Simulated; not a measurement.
# ScS (Fm-3m): phonons up a ladder of methods, part 2 of 2

Which level is worth its cost for the vibrations of ScS (Fm-3m)?

DFT PBEsol, scalar-relativistic, plane waves, PAW; PAW set soft_1 (the session's first sound run).

So far. Step 3 (Tight relaxation): The forces vanish by symmetry and the pressure is 0.004 GPa, within the tolerances set. The cell now holds 17.04 Å³/atom.

The database entry behind the starting cell differs from later determinations by our own check (about 0.5 % short, Sc-poor sample), so it need not match the best structure at ambient conditions.

## Step 4: Phonons at this level, level PBEsol, PAW; PAW set soft 1

Phonons at the base level, against which the other rungs are read.

The input, input.yaml:

```yaml
crystal:
  lattice:
    - [0.0, 2.5732567241, 2.5732567241]
    - [2.5732567241, 0.0, 2.5732567241]
    - [2.5732567241, 2.5732567241, 0.0]
  atoms:
    - { symbol: Sc, position: [0.5, 0.5, 0.5] }
    - { symbol: S, position: [0.0, 0.0, 0.0] }
kpoints:
  mp_grid: { grid: [16, 16, 16] }
hamiltonian:
  xc: pbesol
  pseudopotentials: { kind: paw, paw: { folder: soft_1 }, xc_functional: pbe }
scf:
  occupations: { method: methfessel_paxton, width: 0.2 }
output:
  eigenvalues: true
phonons:
  method: dfpt
```

Started as:

```console
$ dft run input.yaml --threads 4 --pin off --max-ram 16384MiB --backend cpu --events-out ev --progress --plain --runs-dir out
```

Numbers of over 12 decimals in the logs are rounded to 6 here.

Output:

```text
[...]
Crystal: 2 atoms, lattice volume = 34.078 Å³
Basis set: ecut = 420 eV, 645 PW (Γ), exchange–correlation on 50×50×50 points (8 copies of the dense FFT grid, shifted against one another)
Bands: 13, of which v1, the nominal top of the filled ones, is band 9 counted from 1 (8 counted from 0)
Symmetry: 48 space group operations
k-points: 349 of 4096 (irreducible under 8 space group operations, time reversal used)
[...]
SCF iter   1: F=—  HF=-3000.384438 eV  |F-HF|=—  |Δ(HF+E_count)|=         —  Δρ=3.09e-2  dr2=3.94e-1  ethr=3.10e-3  ⟨swp⟩=6.0  Hψ=59451  notcnv=0
[...]
SCF iter   8: F=-3000.282621 eV  HF=-3000.282621 eV  |F-HF|=4.55e-13  |Δ(HF+E_count)|=  1.91e-11  S|Δr|=    0.00e0  Δρ=6.54e-8  dr2=1.89e-12  ethr=1.00e-12  ⟨swp⟩=10.8  Hψ=29421  notcnv=0
the search or the solves at the SCF's close seem to have found levels that the self-consistency loop had missed (the run counts 1). By its estimate they hold under 1e-12 electrons; where the run keeps them, the occupations were computed again with them
SCF 1 converged in 8 iterations: F = -3000.282621 eV  dr2 = 1.89e-12
[...]
DFPT response loops at Γ: preconditioner auto → Kerker (q_TF=auto, 2.430 Å⁻¹) (partly filled bands, converged f_vac=0.000); β = 1.00, the filter's whole step (`scf.mixing.beta` (0.50) is not read by the response loops under this deck's `scf.mixing.preconditioner`; to damp them name `kerker` or `kerker_dos`, under which they read `scf.mixing.beta`, and type it under 1.00, their step now; both keys bind the ground state too); Broyden in place of MSR1
SCF converged after 8 iterations
[...]
Free energy (F): -3000.282621 eV
[...]
Internal energy: -3000.282928 eV  (E = F + TS)
E sigma→0 (E₀):  -3000.282698 eV
Entropy (-TS):   0.000307 eV (0.153 meV/atom)
Fermi energy:    12.437049 eV
[...]
--- Band table (eV; the first three rows and the last of 349) ---
  k-point 0: bands = [... 5 lower, 9.4903, 9.4903, 9.4903, 12.0807, 12.0807, 12.0807, 12.6072, 12.6072, ... 4 higher]
  k-point 1: bands = [... 5 lower, 9.1846, 9.3348, 9.3348, 12.1600, 12.1600, 12.1808, 12.8039, 12.8039, ... 4 higher]
  k-point 2: bands = [... 5 lower, 8.4704, 8.9729, 8.9729, 12.3518, 12.3518, 12.3637, 13.3296, 13.3296, ... 4 higher]
  k-point 348: bands = [... 5 lower, 6.6215, 6.6215, 6.9816, 13.2387, 13.2387, 14.4048, 14.8218, 14.8649, ... 4 higher]
--- Phonons (Γ-DFPT): 2 representative perturbations + reference, on 349 of 4096 k-points (Σ response iterations 6) ---
  k mesh reduced under 8 symmetry operations, with k and −k counted as one. Each operation leaves every solved perturbation unchanged. A smaller set is not used because it would not reduce the number of displacements times k-points to solve
  ASR residual: 4.317e-5 → 0.000e0 eV/Å²; symmetrization residual: 1.563e-6 eV/Å²
  ASR residual per site (eV/Å²): 3.71e-5 4.32e-5
  Γ frequencies (cm⁻¹): 0.00 0.00 0.00 326.14 326.14 326.14
  non-analytic LO–TO correction: not included (Born effective charges unavailable; polar crystals: no LO–TO splitting at Γ)
```

Wall time 11 s (4 threads of Arm Neoverse V2, shared host); peak memory 0.78 GiB.

The column dr2 measures how far the density is from self-consistency, as an energy; F and HF (Harris–Foulkes) agree once it is small.

Numbers from this step:

| Item | Value |
| --- | --- |
| sum-rule residual before enforcement | 4.32e-5 eV/Å² |
| point group | m-3m |
| highest optical mode at the zone centre (no LO-TO term) | 326.1 cm⁻¹ |
| lowest optical zone-centre mode | 326.1 cm⁻¹ |

Patterns of degenerate modes are one choice out of their space. The modes at Γ (shares of kinetic energy by element, %):

| mode | frequency (cm⁻¹) | symmetry | Sc % | S % |
| --- | --- | --- | --- | --- |
| 1 | 0.0 | acoustic | 58 | 42 |
| 2 | 0.0 | acoustic | 58 | 42 |
| 3 | 0.0 | acoustic | 58 | 42 |
| 4 | 326.1 | T1u | 42 | 58 |
| 5 | 326.1 | T1u | 42 | 58 |
| 6 | 326.1 | T1u | 42 | 58 |

Displacements in mode 4 (326.1 cm⁻¹), the largest set to 1:
```
Sc1  0.00  0.00 -0.71
S2   0.00  0.00  1.00
```

Acoustic zeros apart, the lowest mode solved is real, 326 cm⁻¹.

## Step 5: Relaxation at the next level

LDA is the simplest rung. It overbinds, so a smaller cell is to be expected. The cell is relaxed at this level first, starting from the base cell; the level goes from PBEsol, PAW; PAW set soft_1 to LDA, PAW; PAW set soft_1.

This step: DFT LDA, scalar-relativistic, plane waves, PAW; PAW set soft_1.

input.yaml, the sections that differ from step 4:

```yaml
hamiltonian:
  xc: lda
  pseudopotentials: { kind: paw, paw: { folder: soft_1 }, xc_functional: pbe }
output:
  forces: true
  stress: true
  eigenvalues: true
relax:
  adjacent_minimum: "off"
  f_tol: 0.001
  max_steps: 60
  cell: { stress_tol: 0.01 }
# crystal, kpoints, scf: as in step 4
# phonons: removed
```

Output:

```text
[...]
Crystal: 2 atoms, lattice volume = 34.078 Å³
Basis set: ecut = 420 eV, 645 PW (Γ)
Bands: 13, of which v1, the nominal top of the filled ones, is band 9 counted from 1 (8 counted from 0)
Symmetry: 48 space group operations
[...]
k-points: 145 of 4096
[...]
k-point 144: bands = [... 5 lower, 6.8331, 6.8331, 7.1651, 13.4635, 13.4635, 14.6724, 15.0827, 15.1585, ... 4 higher]
--- Relaxed structure (4 steps of the walk, 4 accepted, 1 SCFs on fresh bases) ---
[...]
cell:  # Å, volume = 33.1207 Å³
    - [0, 2.548921, 2.548921]
    - [2.548921, 0, 2.548921]
    - [2.548921, 2.548921, 0]
  atoms:
    - { symbol: Sc, position: [0.500000, 0.500000, 0.500000] }
    - { symbol: S, position: [0, 0, 0] }
[key lines of the parts left out:]
SCF converged after 6 iterations
Free energy (F): -2962.714815 eV
Fermi energy:    12.631568 eV
P = ⅓ Tr σ = -0.0051 GPa (-0.051 kbar)
```

The job ended after 4.6 s (4 threads; peak memory 0.39 GiB; 17 s of CPU time).

The steps of the relaxation:

| step | energy less that of the first step (eV) | largest force component (eV/Å) | pressure (GPa) | volume (Å³) |
| --- | --- | --- | --- | --- |
| 1 | 0.0000 | 0.0000 | -3.19 | 34.08 |
| 2 | -0.0099 | 0.0000 | 0.31 | 33.04 |
| 3 | -0.0100 | 0.0000 | -0.01 | 33.12 |
| 4 | -0.0100 | 0.0000 | 0.00 | 33.12 |
| 5* | -0.0098 | 0.0000 | -0.01 | 33.12 |

Relaxation steps marked * repeat the geometry before them on a plane-wave basis chosen anew for their cell, so energy and pressure can jump there.

The run keeps the 48 symmetry operations that it works with, so distortions that break them were not tested.

| conventional cell, symmetrised | before | after | change |
| --- | --- | --- | --- |
| a (Å) | 5.147 | 5.098 | -0.9 % |
| b (Å) | 5.147 | 5.098 | -0.9 % |
| c (Å) | 5.147 | 5.098 | -0.9 % |
| volume (Å³/atom) | 17.04 | 16.56 | -2.8 % |

Final coordinates:

```cif
data_structure
_symmetry_space_group_name_H-M 'P 1'
_symmetry_Int_Tables_number 1
_cell_length_a 3.6047
_cell_length_b 3.6047
_cell_length_c 3.6047
_cell_angle_alpha 60.000
_cell_angle_beta 60.000
_cell_angle_gamma 60.000
_cell_volume 33.12
loop_
_atom_site_label
_atom_site_type_symbol
_atom_site_fract_x
_atom_site_fract_y
_atom_site_fract_z
_atom_site_occupancy
Sc1 Sc 0.50000 0.50000 0.50000 1
S2 S 0.00000 0.00000 0.00000 1
```

Numbers from this step:

```
pressure        : -0.005063 GPa
volume per atom : 16.56 Å³
```

The volume is 16.56 Å³/atom, -2.8 % against the base level.

The cell shrank by 2.8 % in volume.

## Step 6: Phonons at this level, level LDA, PAW; PAW set soft 1

Phonons at this level's own cell.

input.yaml, the sections that differ from step 5:

```yaml
crystal:
  lattice:
    - [0.0, 2.5489205918, 2.5489205918]
    - [2.5489205918, 0.0, 2.5489205918]
    - [2.5489205918, 2.5489205918, 0.0]
  atoms:
    - { symbol: Sc, position: [0.5, 0.5, 0.5] }
    - { symbol: S, position: [0.0, 0.0, 0.0] }
output:
  eigenvalues: true
phonons:
  method: dfpt
# kpoints, hamiltonian, scf: as in step 5
# relax: removed
```

Output:

```text
[...]
Crystal: 2 atoms, lattice volume = 33.121 Å³
Basis set: ecut = 420 eV, 645 PW (Γ), exchange–correlation on 50×50×50 points (8 copies of the dense FFT grid, shifted against one another)
Bands: 13, of which v1, the nominal top of the filled ones, is band 9 counted from 1 (8 counted from 0)
Symmetry: 48 space group operations
k-points: 349 of 4096 (irreducible under 8 space group operations, time reversal used)
[...]
k-point 2: bands = [... 5 lower, 8.7169, 9.2099, 9.2099, 12.5233, 12.5233, 12.5565, 13.5557, 13.5557, ... 4 higher]
  k-point 348: bands = [... 5 lower, 6.8331, 6.8331, 7.1651, 13.4635, 13.4635, 14.6724, 15.0827, 15.1585, ... 4 higher]
[...]
ASR residual: 8.699e-5 → 0.000e0 eV/Å²; symmetrization residual: 1.090e-6 eV/Å²
  ASR residual per site (eV/Å²): 8.70e-5 6.86e-6
  Γ frequencies (cm⁻¹): 0.00 0.00 0.00 338.31 338.31 338.31
[...]
[key lines of the parts left out:]
SCF converged after 8 iterations
Free energy (F): -2962.714815 eV
Fermi energy:    12.631567 eV
```

Elapsed: 11 s, on 4 threads; peak memory 0.75 GiB; 40 s of CPU time.

Numbers from this step:

- sum-rule residual before enforcement: 8.70e-5 eV/Å²
- highest optical mode at the zone centre (no LO-TO term): 338.3 cm⁻¹
- lowest optical zone-centre mode: 338.3 cm⁻¹

The highest optical mode at the zone centre (no LO-TO term) is 338.3 cm⁻¹, +12.2 cm⁻¹ against the base run, at a volume -2.8 % from the base.

## Step 7: What came out

* highest optical mode at the zone centre (no LO-TO term), PBEsol, PAW; PAW set soft_1: 326 cm⁻¹
* highest optical mode at the zone centre (no LO-TO term), LDA, PAW; PAW set soft_1: 338 cm⁻¹

Across the rungs the highest optical mode at the zone centre (no LO-TO term) spans 326 cm⁻¹ (PBEsol, PAW; PAW set soft_1) to 338 cm⁻¹ (LDA, PAW; PAW set soft_1), a spread of 3.7 % of the base value, while the cell spans 16.56 (LDA, PAW; PAW set soft_1) to 17.04 Å³/atom (PBEsol, PAW; PAW set soft_1). The phonon runs cost from 40 s (LDA, PAW; PAW set soft_1) to 41 s (PBEsol, PAW; PAW set soft_1) of CPU time. With no gap, or one that is small against the smearing, the frequencies hang on the k mesh and the smearing, most of all near Kohn anomalies. The phonon runs are without spin polarisation, although the cell has an odd electron count. The PAW files were made for PBE and serve the other functionals too. These are harmonic frequencies at zero temperature: anharmonic shifts, linewidths and thermal expansion are left out.

[Logs are printed without paths, hosts, clocks, repeated set-up lines and the standing remarks that a program may print on its own settings, such as how far it seeks lower states.]

[Hosts, paths, dates, database ids (printed as entryN), source tags and the programs' standing remarks are cut or masked in the printed files.]
